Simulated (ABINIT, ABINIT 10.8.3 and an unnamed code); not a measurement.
## Do two plane-wave codes agree on GaN (P6_3mc)?

Wanted: a cross-check of GW on GaN (P6_3mc) between programs and kinds of potentials.

Method: PBE and many-body steps on it, plane waves, in ABINIT 10.8.3 and the unnamed code.

The database entry behind the starting cell has ideal inner coordinates that were not refined, so it need not match the best structure at ambient conditions.

### Step 1. The structure

The structure is hexagonal, space group P6_3mc (No. 186). The conventional cell has a = 3.190 Å, b = 3.190 Å, c = 5.189 Å, α = 90.00°, β = 90.00°, γ = 120.00°. Nearest to Ga lie 4 N at 1.95 Å. Nearest to N lie 4 Ga at 1.95 Å. Farther neighbours and most contacts between anions are not listed.

Structure file:

```cif
data_structure
_symmetry_space_group_name_H-M 'P6_3mc'
_symmetry_Int_Tables_number 186
_cell_length_a 3.1900
_cell_length_b 3.1900
_cell_length_c 5.1890
_cell_angle_alpha 90.000
_cell_angle_beta 90.000
_cell_angle_gamma 120.000
_cell_volume 45.73
loop_
_atom_site_label
_atom_site_type_symbol
_atom_site_symmetry_multiplicity
_atom_site_Wyckoff_symbol
_atom_site_fract_x
_atom_site_fract_y
_atom_site_fract_z
_atom_site_occupancy
Ga1 Ga 2 b 0.66667 0.33333 0.00000 1
N1 N 2 b 0.66667 0.33333 0.37500 1
```

The cell and positions come from the Crystallography Open Database and are kept as given unless a step says otherwise.

### Step 2. Empty states on the mesh, 6×6×4 mesh, 444 bands

This step: ABINIT 10.8.3; DFT, PBE, plane waves, norm-conserving pseudopotentials.

The sums over transitions need many empty states on a uniform mesh; this step solves for them.

run.abi

```
acell 3*1.0 Angstrom
rprim 
  3.190000000016 -0.000000000004 0.000000000000
  -1.595000000005 2.762621038088 0.000000000000
  0.000000000000 0.000000000000 5.189000000000
ntypat 2
znucl 31 7
natom 4
typat 1 1 2 2
xred 
  0.666666666667 0.333333333333 0.000000000000
  0.333333333333 0.666666666667 0.500000000000
  0.666666666667 0.333333333333 0.375000000000
  0.333333333333 0.666666666667 0.875000000000
pp_dirpath "pseudos"
pseudos "Ga.upf, N.upf"
ecut 45
ngkpt 6 6 4
nshiftk 1
shiftk 0 0 0
kptopt 1
chksymbreak 0
irdden 1
istwfk *1
nband 444
prtvol 0
optdriver 6
gwr_task "HDIAGO"
paral_kgb 0
occopt 1
indata_prefix "in"
outdata_prefix "out"
tmpdata_prefix "tmp"
```

Run with:

```
> OMP_NUM_THREADS=1 mpirun -n 16 abinit run.abi > log
```

Numbers of over 12 decimals in the logs are rounded to 6 here.

Log:

```text
.Version 10.8.3 of ABINIT. v10.8.2 released Aug 2026.

 Symmetries : space group P6_3 m c (#186); Bravais hP (primitive hexag.)
[... echo of the input left out ...]
== DATASET  1 ==================================================================
-   mpi_nproc: 16, omp_nthreads: 1 (-1 if OMP is not activated)

--- !DatasetInfo
iteration_state: {dtset: 1, }
dimensions: {natom: 4, nkpt: 21, mband: 444, nsppol: 1, nspinor: 1, nspden: 1, mpw: 4506, }
cutoff_energies: {ecut:  45.0, pawecutdg:  -1.0, }
[...]
Direct band gap semiconductor
 Fundamental gap:     1.919 (eV)
   VBM:     6.903 (eV) at k: [ 0.0000E+00,  0.0000E+00,  0.0000E+00]
   CBM:     8.822 (eV) at k: [ 0.0000E+00,  0.0000E+00,  0.0000E+00]
 Direct gap:         1.919 (eV) at k: [ 0.0000E+00,  0.0000E+00,  0.0000E+00]

== END DATASET(S) ==============================================================
================================================================================

 -outvars: echo values of variables after computation  --------
           etotal      0.0000000000E+00
            nband         444
             nkpt          21
          spgroup         186
 [... the other variables as echoed above ...]

 Calculation completed.
```

Numbers from this step:

```yaml
gap: 1.919 eV
k_of_the_valence_top: 0, 0, 0
k_of_the_conduction_bottom: 0, 0, 0
least_direct_gap: 1.919 eV
k_points_computed: 21
lowest_point_of_the_top_converged_band_above_the_valence_top: 235.2364 eV
```

On this mesh the gap is 1.919 eV.

The density comes from a self-consistent run that is not shown.

### Step 3. Screening, 6×6×4 mesh, 193 bands, screening to 212.2 eV

The RPA dielectric matrix is built and inverted for each q.

This step: RPA screening on PBE, plane waves, norm-conserving pseudopotentials.

Edit run.abi of step 2 so:

```diff
@@ -22,10 +22,11 @@
 chksymbreak 0
-irdden 1
 istwfk *1
-nband 444
-prtvol 0
-optdriver 6
-gwr_task "HDIAGO"
-paral_kgb 0
 occopt 1
+irdwfk 1
+optdriver 3
+nband 193
+ecuteps 7.8
+inclvkb 2
+awtr 1
+symchi 1
 indata_prefix "in"
```

Log:

```text
.Version 10.8.3 of ABINIT. v10.8.2 released Aug 2026.

 Symmetries : space group P6_3 m c (#186); Bravais hP (primitive hexag.)
[... echo of the input left out ...]
== DATASET  1 ==================================================================
-   mpi_nproc: 16, omp_nthreads: 1 (-1 if OMP is not activated)

--- !DatasetInfo
iteration_state: {dtset: 1, }
dimensions: {natom: 4, nkpt: 21, mband: 193, nsppol: 1, nspinor: 1, nspden: 1, mpw: 4506, }
cutoff_energies: {ecut:  45.0, pawecutdg:  -1.0, }
electrons: {nelect:   5.20000000E+01, charge:   0.00000000E+00, occopt:   1.00000000E+00, tsmear:   1.00000000E-02, }

 SCREENING: Calculation of the susceptibility and dielectric matrices

 Based on a program developped by R.W. Godby, V. Olevano, G. Onida, and L. Reining.
 Incorporated in ABINIT by V. Olevano, G.-M. Rignanese, and M. Torrent.
.Using double precision arithmetic ; gwpc =  8

[... cell and pseudopotentials left out ...]
--------------------------------------------------------------------------------

 ==== K-mesh for the wavefunctions ====
 Number of points in the irreducible wedge :    21
[... list of points left out ...]
 Together with 12 symmetry operations and time-reversal symmetry
 yields   144 points in the full Brillouin Zone.

 ==== Q-mesh for the screening function ====
 Number of points in the irreducible wedge :    21
[... list of points left out ...]
 Together with 12 symmetry operations and time-reversal symmetry
 yields   144 points in the full Brillouin Zone.

 setmesh: FFT mesh size selected  =    30x   30x   48
          total number of points  =        43200

 vcoul_init : cutoff-mode = AUXILIARY_FUNCTION
 q-points for optical limit:   1
     1)      0.000010    0.000020    0.000030

- screening: taking advantage of time-reversal symmetry
- Maximum band index for partially occupied states nbvw = 26
- Remaining bands to be divided among processors   nbcw = 167
- Number of bands treated by each node ~10

 Number of electrons calculated from density =   52.0000; Expected =   52.0000
 average of density, n =  0.168504
 r_s =    1.1231
 omega_plasma =   39.5969 [eV]

 calculating chi0 at frequencies [eV] :
  1    0.000000E+00    0.000000E+00
  2    0.000000E+00    3.959690E+01

--------------------------------------------------------------------------------
  q-point number  1        q = ( 0.000000, 0.000000, 0.000000) [r.l.u.]
--------------------------------------------------------------------------------
[... chi0 elements left out ...]
 For q-point:  0.000010 0.000020 0.000030
  dielectric constant =   5.8650
  dielectric constant without local fields =   6.3130

  Average fulfillment of the sum rule on Im[epsilon] for q-point    1 :     53.66  [%]
[... wings left out ...]
  q-point number  2        q = ( 0.166667, 0.000000, 0.000000) [r.l.u.]
--------------------------------------------------------------------------------
[... chi0 elements left out ...]
  Average fulfillment of the sum rule on Im[epsilon] for q-point    2 :     61.17  [%]

 [... 19 further q-points ...]
```

Numbers from this step:

```
ε∞ with local fields, on this mesh, along the program's q direction : 5.865
the same without local fields                                       : 6.313
plasma frequency                                                    : 39.60 eV
plane waves in the screening matrix                                 : 313
```

Local fields lower ε∞ by 7 %.

### Step 4. ABINIT, norm-conserving, Godby-Needs plasmon pole

The self-energy is evaluated for the states that the input lists, and the levels follow from it, in one-shot runs by the linearised quasiparticle equation.

This step: G0W0 on PBE, plane waves, norm-conserving pseudopotentials.

Edit run.abi of step 3 so:

```diff
@@ -25,8 +25,15 @@
 irdwfk 1
-optdriver 3
+optdriver 4
 nband 193
+gwcalctyp 0
+ecutsigx 45
+symsigma 1
+nkptgw 1
+kptgw 
+  0.0000000000 0.0000000000 0.0000000000
+bdgw 
+  25 28
 ecuteps 7.8
-inclvkb 2
-awtr 1
-symchi 1
+irdscr 1
+ppmodel 1
 indata_prefix "in"
```

Log:

```text
.Version 10.8.3 of ABINIT. v10.8.2 released Aug 2026.

 Symmetries : space group P6_3 m c (#186); Bravais hP (primitive hexag.)
[... echo of the input left out ...]
== DATASET  1 ==================================================================
-   mpi_nproc: 16, omp_nthreads: 1 (-1 if OMP is not activated)

--- !DatasetInfo
iteration_state: {dtset: 1, }
dimensions: {natom: 4, nkpt: 21, mband: 193, nsppol: 1, nspinor: 1, nspden: 1, mpw: 4506, }
cutoff_energies: {ecut:  45.0, pawecutdg:  -1.0, }
electrons: {nelect:   5.20000000E+01, charge:   0.00000000E+00, occopt:   1.00000000E+00, tsmear:   1.00000000E-02, }

 SIGMA: Calculation of the GW corrections

 Based on a program developped by R.W. Godby, V. Olevano, G. Onida, and L. Reining.
 Incorporated in ABINIT by V. Olevano, G.-M. Rignanese, and M. Torrent.
.Using double precision arithmetic ; gwpc =  8

[... cell and pseudopotentials left out ...]
--------------------------------------------------------------------------------

 ==== K-mesh for the wavefunctions ====
 Number of points in the irreducible wedge :    21
[... list of points left out ...]
 Together with 12 symmetry operations and time-reversal symmetry
 yields   144 points in the full Brillouin Zone.

 ==== Q-mesh for screening function ====
 Number of points in the irreducible wedge :    21
[... list of points left out ...]
 Together with 12 symmetry operations and time-reversal symmetry
 yields   144 points in the full Brillouin Zone.

 vcoul_init : cutoff-mode = AUXILIARY_FUNCTION
 q-points for optical limit:   1
     1)      0.000010    0.000020    0.000030
 setmesh: FFT mesh size selected  =    32x   32x   60
          total number of points  =        61440

 Number of electrons calculated from density =   52.0000; Expected =   52.0000
 average of density, n =  0.168504
 r_s =    1.1231
 omega_plasma =   39.5969 [eV]

 === KS Band Gaps ===
  >>>> For spin  1
   Minimum direct gap =   1.9190 [eV], located at k-point      :   0.0000  0.0000  0.0000
   Fundamental gap    =   1.9190 [eV], Top of valence bands at :   0.0000  0.0000  0.0000
                                       Bottom of conduction at :   0.0000  0.0000  0.0000
 SIGMA fundamental parameters:
 PLASMON POLE MODEL  1
 number of plane-waves for SigmaX                 4427
 number of plane-waves for SigmaC and W            313
 number of plane-waves for wavefunctions          4427
 number of bands                                   193
 number of independent spin polarizations            1
 number of spinorial components                      1
 number of k-points in IBZ                          21
 number of q-points in IBZ                          21
 number of symmetry operations                      12
 number of k-points in BZ                          144
 number of q-points in BZ                          144
 number of frequencies for dSigma/dE                 9
 frequency step for dSigma/dE [eV]                0.25
 number of omega for Sigma on real axis              0
 max omega for Sigma on real axis  [eV]           0.00
 zcut for avoiding poles [eV]                     0.10

 EPSILON^-1 parameters (SCR file):
 dimension of the eps^-1 matrix on file            313
 dimension of the eps^-1 matrix used               313
 number of plane-waves for wavefunctions          4427
 number of bands                                   193
 number of q-points in IBZ                          21
 number of frequencies                               2
 number of real frequencies                          1
 number of imag frequencies                          1

 matrix elements of self-energy operator (all in [eV])

 Perturbative Calculation

--- !SelfEnergy_ee
iteration_state: {dtset: 1, }
kpoint     : [   0.000,    0.000,    0.000, ]
spin       : 1
KS_gap     :    1.919
QP_gap     :    2.790
Delta_QP_KS:    0.871
data: !SigmaeeData |
     Band     E0 <VxcDFT>   SigX SigC(E0)      Z dSigC/dE  Sig(E)    E-E0       E
       25   6.903 -19.060 -22.515   2.825   0.797  -0.254 -19.562  -0.502   6.400
       26   6.903 -19.060 -22.515   2.825   0.797  -0.254 -19.562  -0.502   6.400
       27   8.822 -14.199 -10.152  -3.600   0.824  -0.213 -13.831   0.369   9.190
       28  11.172 -13.976  -9.010  -4.349   0.835  -0.198 -13.461   0.515  11.687

== END DATASET(S) ==============================================================
================================================================================

 -outvars: echo values of variables after computation  --------
           etotal      0.0000000000E+00
            nband         193
             nkpt          21
          spgroup         186
 [... the other variables as echoed above ...]

 Calculation completed.
```

This step gave:

- G0W0 gap on the points computed: 2.790 eV
- starting gap on the mesh: 1.919 eV
- k of the valence top: 0, 0, 0
- k of the conduction bottom: 0, 0, 0
- Z at the valence top: 0.797
- Z at the conduction bottom: 0.824
- least direct G0W0 gap on the computed points: 2.790 eV

The gap on the mesh goes from 1.92 eV to 2.79 eV, a correction of +0.87 eV.

### Step 5. The unnamed code, norm-conserving, Godby-Needs plasmon pole

This step: unnamed code; G0W0 on PBE, plane waves, norm-conserving pseudopotentials.

Now the one-shot GW correction: screening in the RPA, then the self-energy of the levels asked for.

input.yaml

```yaml
crystal:
  lattice:
    - [3.19, 0.0, 0.0]
    - [-1.595, 2.7626210381, 0.0]
    - [0.0, 0.0, 5.189]
  atoms:
    - { symbol: Ga, position: [0.6666666667, 0.3333333333, 0.0] }
    - { symbol: Ga, position: [0.3333333333, 0.6666666667, 0.5] }
    - { symbol: "N", position: [0.6666666667, 0.3333333333, 0.375] }
    - { symbol: "N", position: [0.3333333333, 0.6666666667, 0.875] }
kpoints:
  mp_grid: { grid: [6, 6, 4] }
hamiltonian:
  xc: pbe
  pseudopotentials: { kind: nc, accuracy: stringent }
scf:
  occupations: { method: fixed }
gw:
  n_empty_bands: 167
  ecut_chi: 212.25
  qp_bands: [v2, c2]
  qp_kpoints: [[0.0, 0.0, 0.0]]
  screening: { model: godby_needs }
  pair_densities: pseudo
  plasmon_pole_fit_frequency: 39.5969
basis:
  ecutwfc: 1224.51
```

Run with:

```
> dft run input.yaml --threads 16 --pin off --max-ram 29491MiB --backend cpu --events-out ev --progress --plain --runs-dir out
```

Log:

```text
Warning: basis.ecutwfc = 1224.51 eV is below the records' recommended 1551.049016 eV, and the density's cutoff is lower with it unless basis.ecutrho_ratio is high enough to keep the records' density cutoff: compare with a run at a higher cutoff
Engine: dft, aarch64-unknown-linux-gnu
Pseudopotentials: kind: nc
Pseudopotential: Ga, nc, valence charge 21, recommended cutoff 1551.049016 eV (normal), Ga.nc.paw (PseudoDojo's, or run here from an input of PseudoDojo's; its table is named by hamiltonian.pseudopotentials.accuracy)
Pseudopotential: N, nc, valence charge 5, recommended cutoff 1142.878222 eV (normal), N.nc.paw (PseudoDojo's, or run here from an input of PseudoDojo's; its table is named by hamiltonian.pseudopotentials.accuracy)
Functional definition: PBE
  parameter kappa = 0.804
  parameter beta = 0.066725
  exchange = pbe_x(kappa = kappa, mu = beta*pi^2/3)
  correlation = pbe_c(beta = beta)
Crystal: 4 atoms, lattice volume = 45.729 Å³
Basis set: ecut = 1224.51 eV, 4427 PW (Γ)
Bands: 32, of which v1, the nominal top of the filled ones, is band 26 counted from 1 (25 counted from 0)
Symmetry: 12 space group operations
Space group: P63mc (ITA 186), of the structure as read, at distance tolerance 3.6e-5 Å
k-points: 21 of 144 (time reversal used)
Non-local potential: Ga, projectors of the file, l = 0: 2, l = 1: 2, l = 2: 2
Non-local potential: N, projectors of the file, l = 0: 2, l = 1: 2
Initial density: superposition of atomic densities (chi_scale 0.1, normalization cell, long waves kept (reshape's long-wave potential 0.00 eV rms))
Initial wavefunctions: pseudopotential atomic-orbital guess
Functional: x = pbe(κ = 0.804, μ = 0.219515), c = pbe(β = 0.066725)
SCF iter   1: F=—  HF=-14081.297255 eV  |F-HF|=—  |Δ(HF+E_count)|=         —  Δρ=1.02e-1  dr2=4.11e0  ethr=3.10e-3  ⟨swp⟩=5.4  Hψ=2371  notcnv=0  defer=82
preconditioner: auto → Resta (q_TF=auto, 2.787 Å⁻¹)  ε∞=4.3  [insulator: Δε(μ)=2.609 eV  Ē_g=18.111 eV  n_scr=22 (ndim 8)  ℏωp=32.9 eV  f_vac=0.000  ε∞_Penn≈4.3]
SCF iter   2: F=—  HF=-14080.251803 eV  |F-HF|=—  |Δ(HF+E_count)|=    1.05e0  Δρ=4.05e-2  dr2=4.63e-1  ethr=3.10e-3  ⟨swp⟩=2.1  Hψ=1159  notcnv=0  defer=76
SCF iter   3: F=—  HF=-14080.181285 eV  |F-HF|=—  |Δ(HF+E_count)|=   7.05e-2  Δρ=1.63e-2  dr2=9.13e-2  ethr=8.90e-4  ⟨swp⟩=2.2  Hψ=774  notcnv=0  defer=82
SCF iter   4: F=—  HF=-14080.181217 eV  |F-HF|=—  |Δ(HF+E_count)|=   6.77e-5  Δρ=3.71e-3  dr2=3.32e-3  ethr=1.76e-4  ⟨swp⟩=2.0  Hψ=780  notcnv=0  defer=82
SCF iter   5: F=—  HF=-14080.182782 eV  |F-HF|=—  |Δ(HF+E_count)|=   1.56e-3  Δρ=1.37e-3  dr2=4.33e-4  ethr=6.39e-6  ⟨swp⟩=2.4  Hψ=1106  notcnv=0  defer=82
SCF iter   6: F=—  HF=-14080.183300 eV  |F-HF|=—  |Δ(HF+E_count)|=   5.18e-4  Δρ=3.31e-4  dr2=2.12e-5  ethr=8.33e-7  ⟨swp⟩=2.0  Hψ=1055  notcnv=0  defer=82
SCF iter   7: F=—  HF=-14080.183314 eV  |F-HF|=—  |Δ(HF+E_count)|=   1.37e-5  Δρ=4.78e-5  dr2=6.28e-7  ethr=4.07e-8  ⟨swp⟩=2.0  Hψ=1062  notcnv=0  defer=41
SCF iter   8: F=-14080.183315 eV  HF=-14080.183315 eV  |F-HF|=7.50e-9  |Δ(HF+E_count)|=   8.66e-7  Δρ=1.04e-5  dr2=2.35e-8  ethr=1.92e-10  ⟨swp⟩=9.0  Hψ=2750  notcnv=0
SCF 1 converged in 8 iterations: F = -14080.183315 eV  dr2 = 2.35e-8
NSCF: frozen V_eff on 21 k-points
G₀W₀ screening: q 1/21
[... further progress lines ...]
SCF converged after 8 iterations
Free energy (F): -14080.183315 eV
Harris-Foulkes:  -14080.183315 eV  (|F-HF|=7.50e-9)
Internal energy: -14080.183315 eV  (E = F + TS)
E sigma→0 (E₀):  -14080.183315 eV
Fermi energy:    11.675534 eV
--- Per-component energies (eV) ---
  E_band       = -1438.388610
  E_kinetic    = 6950.655733
  E_local      = -14274.794292  (includes V_loc(G=0)·N_el)
  E_nonlocal   = -3285.283881
  E_hartree    = 5466.984396
  E_xc         = -1576.698223
  E_vxc        = -1762.923878  (∫ρ·V_xc dr)
  E_ewald      = -7361.047049
  E_smearing   = -0.000000  (= −TS)
  E_closure    = 0.000000  (closes the sum)
  Σ components = -14080.183315   (vs F -14080.183315, Δ=0.00e0)
--- Band table (eV; the first three rows and the last of 21) ---
  k-point 0: bands = [... 22 lower, 10.6347, 11.6114, 11.6755, 11.6755, 13.5946, 15.9449, 20.8604, 21.5958, ... 2 higher]
  k-point 1: bands = [... 22 lower, 10.7799, 10.7799, 11.5162, 11.5162, 14.7845, 16.0481, 20.4781, 21.2704, ... 2 higher]
  k-point 2: bands = [... 22 lower, 11.1420, 11.1420, 11.1420, 11.1420, 15.9237, 15.9237, 20.1773, 20.1773, ... 2 higher]
  k-point 20: bands = [... 22 lower, 7.5118, 7.5118, 10.1863, 10.1863, 18.1178, 18.1178, 18.9879, 18.9879, ... 2 higher]
--- G₀W₀: ω_p = 39.5969 eV, 144 q-points, 167 empty bands' worth ---
  eigenvalues of the whole cell's RPA ε∞ on this k-mesh (on a slab, of 1 + 4πα/V) = 5.8818, 5.9142, 5.9142; static W/v taken at q = 0 is 0.169344
  GN-PPA: 4960802/14902183 pairs with Re ω̃² < 0 across q-mesh
  bands read: the sum over 193 bands ends inside a degenerate multiplet in 9 slots, whose members it reads at an even weight; the widest, k=2: bands 191 to 194 (counted from 1) at 3/4 each
    ik  band        ε_KS         Σx   Σc(E_QP)       V_xc       Z   E_QP_lin       E_QP  E_QP is
     0    25     11.6755   -22.5824     2.9908   -19.0601  0.7978    11.1428    11.1440  root
     0    26     11.6755   -22.5824     2.9908   -19.0601  0.7978    11.1428    11.1440  root
     0    27     13.5946   -10.1541    -3.6912   -14.1995  0.8234    13.9491    13.9487  root
     0    28     15.9449    -9.0205    -4.4365   -13.9761  0.8331    16.4651    16.4641  root
```

The job ended after 52 s (16 threads; peak memory 3.8 GiB).

In the SCF lines HF is the Harris–Foulkes energy and dr2 the Hartree energy of the density residual, in eV; the loop may stop once dr2 is under the threshold and the program's other checks hold. Hψ counts applications of the Hamiltonian.

This step gave:

```
G0W0 gap on the points computed : 2.805 eV
starting gap on the mesh        : 1.919 eV
Z at the valence top            : 0.7978
Z at the conduction bottom      : 0.8234
k of the valence top            : 0, 0, 0
k of the conduction bottom      : 0, 0, 0
gap by the linearised equation  : 2.806 eV
```

Against G0W0 in ABINIT (6×6×4 mesh, 193 bands, screening to 212.2 eV, Godby-Needs plasmon pole), the gap moves by +0.015 eV.

[end of part 1 of 2]

[Paths, hosts, dates, memory and timing lines, banners, echoed tables and standing remarks are left out of the program output.]

[Logs are printed without paths, hosts, clocks, repeated set-up lines and the standing remarks that a program may print on its own settings, such as how far it seeks lower states.]

[Runs of the session that timed out or met a known fault of the program may be left out.]

[Hosts, paths, dates, database ids (printed as entryN), source tags and the programs' standing remarks are cut or masked in the printed files.]

[G0W0 gaps are taken among the corrected bands and points alone; a level outside them can change the order at an edge.]

[Where the unnamed code stands beside ABINIT at settings called matched, ABINIT's density can come from a denser mesh and the files from another edition; pairs whose starting gaps differed by over 0.03 eV were left out, so agreement reads better than it is.]
